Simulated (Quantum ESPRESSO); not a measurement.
**Collinear magnetic orders of YCr2Si2C with Quantum ESPRESSO**

Does YCr2Si2C prefer parallel or opposed moments, or none?

Program: Quantum ESPRESSO 7.5. Level of theory: PBE; plane waves with GBRV 1.5 PBE potentials, no spin-orbit coupling. Results are calculated unless marked as measured.

Report form: the programs' logs are mostly left out.

## (1) Set-up

Symmetry: P4/mmm, No. 123, tetragonal system. The conventional cell has a = 3.965 Å, b = 3.965 Å, c = 5.257 Å, α = 90.00°, β = 90.00°, γ = 90.00°. Nearest to Y lie 2 C at 2.63 Å and 8 Si at 3.05 Å. Cr has 2 C at 1.98 Å and 4 Si at 2.44 Å nearest. Nearest to Si lie 2 Si at 2.41 to 2.85 Å and 4 Cr at 2.44 Å and 4 Y at 3.05 Å. Nearest to C lie 4 Cr at 1.98 Å and 2 Y at 2.63 Å. Farther neighbours are not listed.

The cell comes from Materials Project 2023-11-01, a database of computed structures, and need not be the stable phase.

## (2) Start 1: ferro ++

The signs are those of the starting moments on the seeded atoms, the atoms that are given a moment.

pw.in reads:

```
&CONTROL
  calculation = 'scf'
  prefix = 'pwscf'
  outdir = './tmp'
  pseudo_dir = './pseudo'
  disk_io = 'nowf'
/
&SYSTEM
  ibrav = 0
  celldm(1) = 8
  nat = 6
  ntyp = 4
  ecutwfc = 40
  ecutrho = 280
  nbnd = 38
  occupations = 'smearing'
  smearing = 'fd'
  degauss = 0.00734986
  nspin = 2
  starting_magnetization(1) = 0
  starting_magnetization(2) = 0.1786
  starting_magnetization(3) = 0
  starting_magnetization(4) = 0
/
&ELECTRONS
  conv_thr = 1.2d-08
  electron_maxstep = 150
  mixing_beta = 0.3
/
ATOMIC_SPECIES
Y      88.9058 y_pbe_v1.4.uspp.F.UPF
Cr     51.9961 cr_pbe_v1.5.uspp.F.UPF
Si     28.0850 si_pbe_v1.uspp.F.UPF
C      12.0110 c_pbe_v1.2.uspp.F.UPF
CELL_PARAMETERS alat
   0.9366949573550    0.0000000000000    0.0000000000000
   0.0000000000000    0.9366949573550    0.0000000000000
   0.0000000000000    0.0000000000000    1.2417558078109
ATOMIC_POSITIONS crystal
Y       0.0000000000    0.0000000000    0.5000000000
Cr      0.0000000000    0.5000000000    0.0000000000
Cr      0.5000000000    0.0000000000    0.0000000000
Si      0.5000000000    0.5000000000    0.2710130000
Si      0.5000000000    0.5000000000    0.7289870000
C       0.0000000000    0.0000000000    0.0000000000
K_POINTS automatic
8 8 8 0 0 0
```

On the command line:

```sh
$ OMP_NUM_THREADS=1 mpirun -n 2 pw.x -nk 2 -in pw.in > pw.out
```

The job ended after 94 s (2 MPI ranks of AMD EPYC 9R45, shared host; peak memory 0.54 GiB).

Spin moment in the atom's sphere by atom:

```csv
atom,spin moment in the atom's sphere (μB)
Y1,-0.011
Cr2,0.621
Cr3,0.621
Si4,-0.024
Si5,-0.024
C6,-0.077
```

Read from the output:

- smearing term TS: 0.1372 eV
- magnetization: 1.344 μB
- absolute magnetization: 1.741 μB
- final state: ferromagnetic

Spin density in the ac plane at fractional y = 0.000, with atoms of Y and Cr and C within 0.2 Å of it.

Values in units of 1e-1 e/Å³, 18 rows by 14 columns, each cell a mean:
```
-0.7 -0.5 -0.2  0.1  0.5  3.1  8.9  9.1  7.4  1.7  0.3  0.0 -0.3 -0.6
-0.6 -0.4 -0.1  0.1  0.6  2.1  3.6  2.9  3.3  1.4  0.4  0.0 -0.2 -0.5
-0.3 -0.2 -0.1  0.1  0.3  0.6  0.7  0.6  0.7  0.5  0.2  0.0 -0.1 -0.2
-0.1 -0.1  0.0  0.0  0.1  0.2  0.2  0.2  0.2  0.2  0.1  0.0 -0.1 -0.1
-0.1  0.0  0.0  0.0  0.0  0.1  0.1  0.1  0.1  0.1  0.0  0.0  0.0  0.0
 0.0  0.0  0.0  0.0  0.0  0.0  0.0  0.0  0.0  0.0  0.0  0.0  0.0  0.0
 0.0  0.0  0.0  0.0  0.0  0.0  0.0  0.0  0.0  0.0  0.0  0.0  0.0  0.0
 0.0  0.0  0.0  0.0  0.0  0.0  0.0  0.0  0.0  0.0  0.0  0.0  0.0  0.0
 0.0  0.0  0.0  0.0  0.0  0.0  0.0  0.0  0.0  0.0  0.0  0.0  0.0  0.0
 0.0  0.0  0.0  0.0  0.0  0.0  0.0  0.0  0.0  0.0  0.0  0.0  0.0  0.0
 0.0  0.0  0.0  0.0  0.0  0.0  0.0  0.0  0.0  0.0  0.0  0.0  0.0  0.0
 0.0  0.0  0.0  0.0  0.0  0.0  0.0  0.0  0.0  0.0  0.0  0.0  0.0  0.0
 0.0  0.0  0.0  0.0  0.0  0.1  0.1  0.1  0.1  0.0  0.0  0.0  0.0  0.0
-0.1 -0.1  0.0  0.0  0.1  0.1  0.1  0.1  0.1  0.1  0.1  0.0  0.0 -0.1
-0.2 -0.2  0.0  0.1  0.3  0.5  0.5  0.4  0.5  0.4  0.2  0.0 -0.1 -0.2
-0.4 -0.3 -0.1  0.1  0.5  1.3  1.8  1.5  1.7  1.0  0.4  0.1 -0.2 -0.4
-0.8 -0.5 -0.2  0.1  0.6  3.0  7.6  7.0  6.5  1.8  0.4  0.0 -0.3 -0.6
-0.4 -0.5 -0.2  0.0  0.3  1.8  6.6  8.5  5.1  1.0  0.2 -0.1 -0.3 -0.5
```
Columns run along a (4.0 Å), rows up along c (5.3 Å). Atoms in or near the plane, at fractional coordinates: Y at (0.00, 0.50), Cr at (0.50, 0.00), C at (0.00, 0.00).

Valence density in the ac plane at fractional y = 0.000, with atoms of Y and Cr and C within 0.2 Å of it. It is the smooth field of the valence electrons, not physical close to the nuclei.

Values in e/Å³, 18 rows by 14 columns, each cell a mean:
```
 1  2  1  1  1  5 12 13 11  3  1  1  1  2
 1  1  1  0  1  2  5  7  4  1  0  1  1  1
 1  0  0  0  0  0  1  1  1  0  0  0  0  0
 0  0  0  0  0  0  0  0  0  0  0  0  0  0
 0  0  0  0  0  0  0  0  0  0  0  0  0  0
 1  1  0  0  0  0  0  0  0  0  0  0  0  1
 3  2  1  0  0  0  0  0  0  0  0  1  1  2
 2  3  2  1  0  0  0  0  0  0  0  1  3  3
 1  2  3  1  0  0  0  0  0  0  0  1  3  1
 1  3  3  1  0  0  0  0  0  0  0  1  3  2
 3  3  1  0  0  0  0  0  0  0  0  1  2  3
 1  1  1  0  0  0  0  0  0  0  0  0  1  1
 0  0  0  0  0  0  0  0  0  0  0  0  0  0
 0  0  0  0  0  0  0  0  0  0  0  0  0  0
 0  0  0  0  0  0  1  1  0  0  0  0  0  0
 1  1  1  0  0  1  2  3  2  1  0  0  1  1
 1  1  1  1  1  4 10 12  9  2  1  1  1  1
 1  2  1  1  1  7 13  6 12  4  1  1  1  2
```
Columns run along a (4.0 Å), rows up along c (5.3 Å). Atoms in or near the plane, at fractional coordinates: Y at (0.00, 0.50), Cr at (0.50, 0.00), C at (0.00, 0.00).

## (3) Start 2: antiferro +−

Edit pw.in of step 2 so:

```diff
@@ -11,6 +11,6 @@
   nat = 6
-  ntyp = 4
+  ntyp = 5
   ecutwfc = 40
   ecutrho = 280
-  nbnd = 38
+  nbnd = 36
   occupations = 'smearing'
@@ -21,4 +21,5 @@
   starting_magnetization(2) = 0.1786
-  starting_magnetization(3) = 0
+  starting_magnetization(3) = -0.1786
   starting_magnetization(4) = 0
+  starting_magnetization(5) = 0
 /
@@ -31,3 +32,4 @@
 Y      88.9058 y_pbe_v1.4.uspp.F.UPF
-Cr     51.9961 cr_pbe_v1.5.uspp.F.UPF
+Cr1    51.9961 cr_pbe_v1.5.uspp.F.UPF
+Cr2    51.9961 cr_pbe_v1.5.uspp.F.UPF
 Si     28.0850 si_pbe_v1.uspp.F.UPF
@@ -40,4 +42,4 @@
 Y       0.0000000000    0.0000000000    0.5000000000
-Cr      0.0000000000    0.5000000000    0.0000000000
-Cr      0.5000000000    0.0000000000    0.0000000000
+Cr1     0.0000000000    0.5000000000    0.0000000000
+Cr2     0.5000000000    0.0000000000    0.0000000000
 Si      0.5000000000    0.5000000000    0.2710130000
```

It took 2.8 min on 2 MPI ranks; peak memory 0.66 GiB.

Spin moment in the atom's sphere by atom:

```csv
atom,spin moment in the atom's sphere (μB)
Y1,0.0000
Cr2,0.0004
Cr3,-0.0002
Si4,0.0000
Si5,0.0000
C6,0.0000
```

Read from the output:

```
smearing term TS       : 0.1635 eV
magnetization          : 0 μB
absolute magnetization : 0 μB
final state            : non-magnetic
```

Valence density in the ac plane at fractional y = 0.000, with atoms of Y and Cr and C within 0.2 Å of it. It is the smooth field of the valence electrons, not physical close to the nuclei.

Ten steps, logarithmic in the rise over the least value, from '_' (0 e/Å³) to '@' (13 e/Å³), each cell a mean:
```
++++==--==##@@@@@@**==--++++
====------++##%%##==----====
--::::....::--==--::..::::--
............::::............
::....______......______....
==--::..______________..::--
****==::..__________..--++**
******--..__________::==****
--****==..__________::++**++
++****==..__________::++****
****++--..__________..--++**
++==--..______________::--==
::::..________..________..::
......__............__......
::::::....::------::....::::
==----::::==****++--::::--==
++++==--==##@@@@@@**----==++
==++====++%%@@%%@@##====++++
```
Columns run along a (4.0 Å), rows up along c (5.3 Å). Atoms in or near the plane, at fractional coordinates: Y at (0.00, 0.50), Cr at (0.50, 0.00), C at (0.00, 0.00).

## (4) Start 3: no spin polarisation

Edit pw.in of step 3 so:

```diff
@@ -11,3 +11,3 @@
   nat = 6
-  ntyp = 5
+  ntyp = 4
   ecutwfc = 40
@@ -18,8 +18,2 @@
   degauss = 0.00734986
-  nspin = 2
-  starting_magnetization(1) = 0
-  starting_magnetization(2) = 0.1786
-  starting_magnetization(3) = -0.1786
-  starting_magnetization(4) = 0
-  starting_magnetization(5) = 0
 /
@@ -32,4 +26,3 @@
 Y      88.9058 y_pbe_v1.4.uspp.F.UPF
-Cr1    51.9961 cr_pbe_v1.5.uspp.F.UPF
-Cr2    51.9961 cr_pbe_v1.5.uspp.F.UPF
+Cr     51.9961 cr_pbe_v1.5.uspp.F.UPF
 Si     28.0850 si_pbe_v1.uspp.F.UPF
@@ -42,4 +35,4 @@
 Y       0.0000000000    0.0000000000    0.5000000000
-Cr1     0.0000000000    0.5000000000    0.0000000000
-Cr2     0.5000000000    0.0000000000    0.0000000000
+Cr      0.0000000000    0.5000000000    0.0000000000
+Cr      0.5000000000    0.0000000000    0.0000000000
 Si      0.5000000000    0.5000000000    0.2710130000
```

It took 35 s on 2 MPI ranks; peak memory 0.39 GiB.

Read from the output:

- smearing term TS: 0.1635 eV
- final state: non-magnetic (no spin polarisation)

## (5) A faulty input

As a test, an input with a fault in it is run.

pw.in reads:

```
&CONTROL
  calculation = 'scf'
  prefix = 'pwscf'
  outdir = './tmp'
  pseudo_dir = './pseudo'
  disk_io = 'nowf'
/
&SYSTEM
  ibrav = 0
  nat = 6
  ntyp = 4
  ecutwfc = 40
  ecutrho = 280
  nbnd = 38
  occupations = 'fixed'
  nspin = 2
  starting_magnetization(1) = 0
  starting_magnetization(2) = 0.1786
  starting_magnetization(3) = 0
  starting_magnetization(4) = 0
/
&ELECTRONS
  conv_thr = 1.2d-08
  electron_maxstep = 50
  mixing_beta = 0.3
/
ATOMIC_SPECIES
Y      88.9058 y_pbe_v1.4.uspp.F.UPF
Cr     51.9961 cr_pbe_v1.5.uspp.F.UPF
Si     28.0850 si_pbe_v1.uspp.F.UPF
C      12.0110 c_pbe_v1.2.uspp.F.UPF
CELL_PARAMETERS angstrom
   3.9654210000    0.0000000000    0.0000000000
   0.0000000000    3.9654210000    0.0000000000
   0.0000000000    0.0000000000    5.2568710000
ATOMIC_POSITIONS crystal
Y       0.0000000000    0.0000000000    0.5000000000
Cr      0.0000000000    0.5000000000    0.0000000000
Cr      0.5000000000    0.0000000000    0.0000000000
Si      0.5000000000    0.5000000000    0.2710130000
Si      0.5000000000    0.5000000000    0.7289870000
C       0.0000000000    0.0000000000    0.0000000000
K_POINTS automatic
8 8 8 0 0 0
```

Elapsed: 0.61 s, on 2 MPI ranks; peak memory 0.06 GiB.

The input was rejected at the start.

The program's message: “iosys (1): fixed occupations and lsda need tot_magnetization”

The fault put into the input: fixed occupations for a magnet without a total moment.

## (6) Ranking

An order is kept where moments of 0.15 μB or more survive with the typed signs; meshes match where a doubled cell samples the same k points as the first cell.

Orders:

```csv
start,final state,typed order kept,energy over the lowest (meV a seeded atom),largest site moment (μB),net moment (μB a cell of the first run),mesh matched,CPU time (s)
ferro ++,ferromagnetic,yes,0,0.621,1.344,yes,186.9
antiferro +-,non-magnetic,no,11.26,0,0,yes,335.5
no spin polarisation,non-magnetic,-,11.22,0,0,yes,68.72
```

## (7) The lowest state again, with its states saved

Edit pw.in of step 5 so:

```diff
@@ -5,3 +5,3 @@
   pseudo_dir = './pseudo'
-  disk_io = 'nowf'
+  disk_io = 'low'
 /
@@ -9,2 +9,3 @@
   ibrav = 0
+  celldm(1) = 8
   nat = 6
@@ -13,4 +14,6 @@
   ecutrho = 280
-  nbnd = 38
-  occupations = 'fixed'
+  nbnd = 42
+  occupations = 'smearing'
+  smearing = 'fd'
+  degauss = 0.00734986
   nspin = 2
@@ -23,3 +26,3 @@
   conv_thr = 1.2d-08
-  electron_maxstep = 50
+  electron_maxstep = 150
   mixing_beta = 0.3
@@ -31,6 +34,6 @@
 C      12.0110 c_pbe_v1.2.uspp.F.UPF
-CELL_PARAMETERS angstrom
-   3.9654210000    0.0000000000    0.0000000000
-   0.0000000000    3.9654210000    0.0000000000
-   0.0000000000    0.0000000000    5.2568710000
+CELL_PARAMETERS alat
+   0.9366949573550    0.0000000000000    0.0000000000000
+   0.0000000000000    0.9366949573550    0.0000000000000
+   0.0000000000000    0.0000000000000    1.2417558078109
 ATOMIC_POSITIONS crystal
```

The job ended after 97 s (2 MPI ranks; peak memory 0.53 GiB).

This step gave:

```
smearing term TS       : 0.1372 eV
magnetization          : 1.344 μB
absolute magnetization : 1.742 μB
final state            : ferromagnetic
largest moment         : 0.6211 μB
```

## (8) Projections on atomic orbitals

projwfc.x projects the saved states on orthogonalised atomic orbitals of the pseudopotential files.

Wall time 2.7 s (2 MPI ranks); peak memory 0.15 GiB.

```csv
atom,moment in the sphere (μB),Löwdin moment (μB),Löwdin charge (e)
Y1,-0.011,-0.018,11.773
Cr2,0.621,0.795,13.117
Cr3,0.621,0.795,13.117
Si4,-0.024,-0.059,3.975
Si5,-0.024,-0.059,3.975
C6,-0.078,-0.124,4.690
```

## (9) Summary of results

| Quantity | Value |
| --- | --- |
| lowest state found | ferromagnetic (from ferro ++) |
| largest site moment | 0.621 μB |
| state without moments | 11.2 meV a seeded atom higher |

At this level spin polarisation gains little. 1 start lost its moments. The largest moment reads 0.62 μB in the sphere and 0.79 μB by Löwdin projection; a site moment hangs on how space is shared out. This is the lowest of 3 collinear or spinless starts, no proof of the ground state. Energies are free energies at an electronic temperature of 1160 K, which lowers moments and differences where the moments are itinerant.

[Logs and program files are shortened in this print: banners, set-up blocks, solver, clock and traceback lines can be left out without a mark of their own.]

[Logs are printed without paths, hosts, clocks, repeated set-up lines and the standing remarks that a program may print on its own settings, such as how far it seeks lower states.]

[Hosts, paths, dates, database ids (printed as entryN), source tags and the programs' standing remarks are cut or masked in the printed files.]

[Where a cell is said to come from a database of computed structures, the database is the Materials Project.]
